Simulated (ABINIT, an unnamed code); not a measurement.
# AlN (Fm-3m): elastic constants by linear response, part 2 of 3

How stiff is AlN (Fm-3m), and how do its ions respond?

ABINIT 10.8.3; DFT LDA, scalar-relativistic, plane waves, PseudoDojo norm-conserving pseudopotentials.

So far. Step 5 (Zone-centre response): The acoustic modes at Γ come out as far as 1.6 cm⁻¹ from zero, where they should vanish, a small numerical error; the Born charges miss their sum rule by 1.7e-4 e, which is good. The relaxed cell has a = 4.004 Å (conventional setting).

## 6. Modes with the sum rule

anaddb reads the merged derivatives, imposes the acoustic sum rule and charge neutrality, and adds the LO-TO term along chosen directions. Relaxed-ion constants follow from the clamped ones, the internal strain and the force constants.

The input, anaddb.abi:

```
ddb_filepath "gamma_DDB"
output_file "anaddb.abo"
outdata_prefix "anaddb"
asr 1
chneut 1
enunit 2
eivec 1
nph1l 1
qph1l 0.0 0.0 0.0 1.0
dieflag 3
nph2l 3
qph2l 
    1.0 0.0 0.0 0.0
    0.0 0.0 1.0 0.0
    1.0 1.0 1.0 0.0
elaflag 3
instrflag 1
```

The input, mrgddb.in:

```
gamma_DDB
merged
2
dfpt_gammao_DS2_DDB
gso_DDB
```

Run with:

```sh
$ mrgddb < mrgddb.in > mrgddb.log
$ OMP_NUM_THREADS=1 anaddb anaddb.abi > anaddb.log
```

anaddb.abo, the main output file:

```text
[banners, grids, parts of the stress and lines that vanish by symmetry left out]
-outvars_anaddb: echo values of input variables ----------------------

 Flags :
[...]
Dielectric Tensor and Effective Charges
[...]
Effective charge tensors after
[...]
Phonon wavevector (reduced coordinates) :  0.00000  0.00000  0.00000
 Phonon energies in Hartree :
[...]
Phonon energies in meV     :
-  0.000000E+00  0.000000E+00  0.000000E+00  6.000923E+01  6.000923E+01
-  6.000923E+01
 Phonon frequencies in cm-1    :
-  0.000000E+00  0.000000E+00  0.000000E+00  4.840071E+02  4.840071E+02
-  4.840071E+02
 Phonon frequencies in Thz     :
-  0.000000E+00  0.000000E+00  0.000000E+00  1.451017E+01  1.451017E+01
-  1.451017E+01
 Phonon energies in Kelvin  :
-  0.000000E+00  0.000000E+00  0.000000E+00  6.963782E+02  6.963782E+02
-  6.963782E+02
[...]
-  1  0.00000000E+00  0.00000000E+00  3.65839095E-03
-     0.00000000E+00  0.00000000E+00  0.00000000E+00
-  2  0.00000000E+00  0.00000000E+00  3.65839079E-03
-     0.00000000E+00  0.00000000E+00  0.00000000E+00
[...]
-  1  0.00000000E+00 -3.65839094E-03  0.00000000E+00
-     0.00000000E+00  0.00000000E+00  0.00000000E+00
-  2  0.00000000E+00 -3.65839079E-03  0.00000000E+00
-     0.00000000E+00  0.00000000E+00  0.00000000E+00
[...]
-  1  3.65839094E-03  0.00000000E+00  0.00000000E+00
-     0.00000000E+00  0.00000000E+00  0.00000000E+00
-  2  3.65839079E-03  0.00000000E+00  0.00000000E+00
-     0.00000000E+00  0.00000000E+00  0.00000000E+00
[...]
-  1  2.68649338E-07 -7.30058428E-07  2.63587767E-03
-     0.00000000E+00  0.00000000E+00  0.00000000E+00
-  2 -5.17506065E-07  1.40633015E-06 -5.07755832E-03
-     0.00000000E+00  0.00000000E+00  0.00000000E+00
[...]
-  1  5.72442418E-07  2.63587762E-03  7.30000071E-07
-     0.00000000E+00  0.00000000E+00  0.00000000E+00
-  2 -1.10271041E-06 -5.07755822E-03 -1.40621774E-06
-     0.00000000E+00  0.00000000E+00  0.00000000E+00
[...]
-  1  2.63587771E-03 -5.72367991E-07 -2.68807871E-07
-     0.00000000E+00  0.00000000E+00  0.00000000E+00
-  2 -5.07755839E-03  1.10256704E-06  5.17811450E-07
-     0.00000000E+00  0.00000000E+00  0.00000000E+00
[...]
-     1         -0.000000     0.000000     0.000000     0.000000
-     2          0.000000    -0.000000     0.000000     0.000000
-     3          0.000000     0.000000    -0.000000     0.000000
-     4          0.000402    -0.001093     3.946354     3.946354
-     5          0.000857     3.946354     0.001093     3.946354
-     6          3.946354    -0.000857    -0.000402     3.946354
[...]
-   1     Real    0.0000E+00  0.0000E+00  0.0000E+00  0.0000E+00  0.0000E+00  0.0000E+00  0.0000E+00
[...]
-   2     Real    0.0000E+00  0.0000E+00  0.0000E+00  0.0000E+00  0.0000E+00  0.0000E+00  0.0000E+00
[...]
-   3     Real    0.0000E+00  0.0000E+00  0.0000E+00  0.0000E+00  0.0000E+00  0.0000E+00  0.0000E+00
[...]
-   4     Real    5.2948E-12  3.9102E-11  5.0972E-04 -1.4389E-11  5.1951E-08 -1.4118E-07  5.0972E-04
[...]
-   5     Real    2.4041E-11  5.0972E-04  3.9095E-11  1.1070E-07  3.0657E-11  1.4117E-07  5.0972E-04
[...]
-   6     Real    5.0972E-04  2.4034E-11  5.3011E-12 -1.1068E-07 -5.1981E-08  1.1287E-11  5.0972E-04
[...]
Phonon at Gamma, with non-analyticity in the
[...]
Phonon energies in Hartree :
[...]
Phonon energies in meV     :
-  0.000000E+00  0.000000E+00  0.000000E+00  6.000923E+01  6.000923E+01
-  1.115362E+02
 Phonon frequencies in cm-1    :
-  0.000000E+00  0.000000E+00  0.000000E+00  4.840071E+02  4.840071E+02
-  8.996000E+02
 Phonon frequencies in Thz     :
-  0.000000E+00  0.000000E+00  0.000000E+00  1.451017E+01  1.451017E+01
-  2.696933E+01
 Phonon energies in Kelvin  :
-  0.000000E+00  0.000000E+00  0.000000E+00  6.963782E+02  6.963782E+02
-  1.294324E+03
[...]
-  1  0.00000000E+00  0.00000000E+00  3.65839095E-03
-     0.00000000E+00  0.00000000E+00  0.00000000E+00
-  2  0.00000000E+00  0.00000000E+00  3.65839079E-03
-     0.00000000E+00  0.00000000E+00  0.00000000E+00
[...]
Phonon at Gamma, with non-analyticity in the
[...]
Phonon energies in Hartree :
[...]
Phonon energies in meV     :
-  0.000000E+00  0.000000E+00  0.000000E+00  6.000923E+01  6.000923E+01
-  1.115362E+02
 Phonon frequencies in cm-1    :
-  0.000000E+00  0.000000E+00  0.000000E+00  4.840071E+02  4.840071E+02
-  8.996000E+02
 Phonon frequencies in Thz     :
-  0.000000E+00  0.000000E+00  0.000000E+00  1.451017E+01  1.451017E+01
-  2.696933E+01
 Phonon energies in Kelvin  :
-  0.000000E+00  0.000000E+00  0.000000E+00  6.963782E+02  6.963782E+02
-  1.294324E+03
[...]
Phonon at Gamma, with non-analyticity in the
[...]
Phonon energies in Hartree :
[...]
Phonon energies in meV     :
-  0.000000E+00  0.000000E+00  0.000000E+00  6.000923E+01  6.000923E+01
-  1.115362E+02
 Phonon frequencies in cm-1    :
-  0.000000E+00  0.000000E+00  0.000000E+00  4.840071E+02  4.840071E+02
-  8.996000E+02
 Phonon frequencies in Thz     :
-  0.000000E+00  0.000000E+00  0.000000E+00  1.451017E+01  1.451017E+01
-  2.696933E+01
 Phonon energies in Kelvin  :
-  0.000000E+00  0.000000E+00  0.000000E+00  6.963782E+02  6.963782E+02
-  1.294324E+03
[...]
-  1  5.40778936E-07 -3.65839087E-03 -3.87657595E-07
-     0.00000000E+00  0.00000000E+00  0.00000000E+00
-  2  5.40741957E-07 -3.65839075E-03 -3.87694534E-07
-     0.00000000E+00  0.00000000E+00  0.00000000E+00
[...]
-  1  3.65839088E-03  5.40719662E-07  3.20974802E-07
-     0.00000000E+00  0.00000000E+00  0.00000000E+00
-  2  3.65839076E-03  5.40756604E-07  3.21011754E-07
-     0.00000000E+00  0.00000000E+00  0.00000000E+00
[...]
-  1  4.68961180E-04  1.58458027E-03 -2.05354145E-03
-     0.00000000E+00  0.00000000E+00  0.00000000E+00
-  2 -9.03371870E-04 -3.05241734E-03  3.95578921E-03
-     0.00000000E+00  0.00000000E+00  0.00000000E+00
[...]
-  1  2.10047055E-03 -1.45636757E-03 -6.44102980E-04
-     0.00000000E+00  0.00000000E+00  0.00000000E+00
-  2 -4.04618994E-03  2.80543796E-03  1.24075198E-03
-     0.00000000E+00  0.00000000E+00  0.00000000E+00
[...]
Direction                     Dielectric constant
[...]
Elastic Tensor (clamped ion) (unit:10^2GP):
[...]
Elastic Tensor (relaxed ion) (unit:10^2GP):
[...]
-0.0000000  -0.0000000   0.0000000  -0.0000000   0.3023989   0.0000000
  -0.0000000  -0.0000000   0.0000000  -0.0000000   0.0000000   0.3023989
-
```

Read from the output:

```
mean static dielectric constant      : 17.12
highest mode moved by the LO-TO term : 899.6 cm⁻¹
```

No LO-TO term; unit eigenvectors of the mass-weighted matrix, from anaddb's displacements. Modes at Γ, with each element's share of the kinetic energy:

```
mode  frequency (cm⁻¹)  symmetry  Al %  N %
   1               0.0  acoustic    66   34
   2               0.0  acoustic    66   34
   3               0.0  acoustic    66   34
   4             484.0       T1u    34   66
   5             484.0       T1u    34   66
   6             484.0       T1u    34   66
```

Displacements in mode 4 (484.0 cm⁻¹), the largest set to 1:
```
Al1  0.00  0.00  0.52
N2   0.00  0.00 -1.00
```

Trace of the oscillator strength, degenerate modes summed. Lines of the infrared spectrum (strongest = 100):

```
position (cm⁻¹)  lines merged  IR intensity, relative
            484             3                     100
```

Static dielectric tensor (ions relaxed, fixed cell):

```
17.12  0.00  0.00
 0.00 17.12  0.00
 0.00  0.00 17.12
```

C, clamped ions (GPa):

```
484.3 171.3 171.3   0.0   0.0   0.0
171.3 484.3 171.3   0.0   0.0   0.0
171.3 171.3 484.3   0.0   0.0   0.0
  0.0   0.0   0.0 330.7   0.0   0.0
  0.0   0.0   0.0   0.0 330.7   0.0
  0.0   0.0   0.0   0.0   0.0 330.7
```

C, relaxed ions (GPa):

```
484.3 171.3 171.3   0.0   0.0   0.0
171.3 484.3 171.3   0.0   0.0   0.0
171.3 171.3 484.3   0.0   0.0   0.0
  0.0   0.0   0.0 330.7   0.0   0.0
  0.0   0.0   0.0   0.0 330.7   0.0
  0.0   0.0   0.0   0.0   0.0 330.7
```

The rule moves no optical mode by more than 0.1 cm⁻¹.

[end of part 2 of 3]

[Host names and launcher messages were left out of these logs when they were recorded.]

[Logs are printed without paths, hosts, clocks, repeated set-up lines and the standing remarks that a program may print on its own settings, such as how far it seeks lower states.]

[Hosts, paths, dates, database ids (printed as entryN), source tags and the programs' standing remarks are cut or masked in the printed files.]
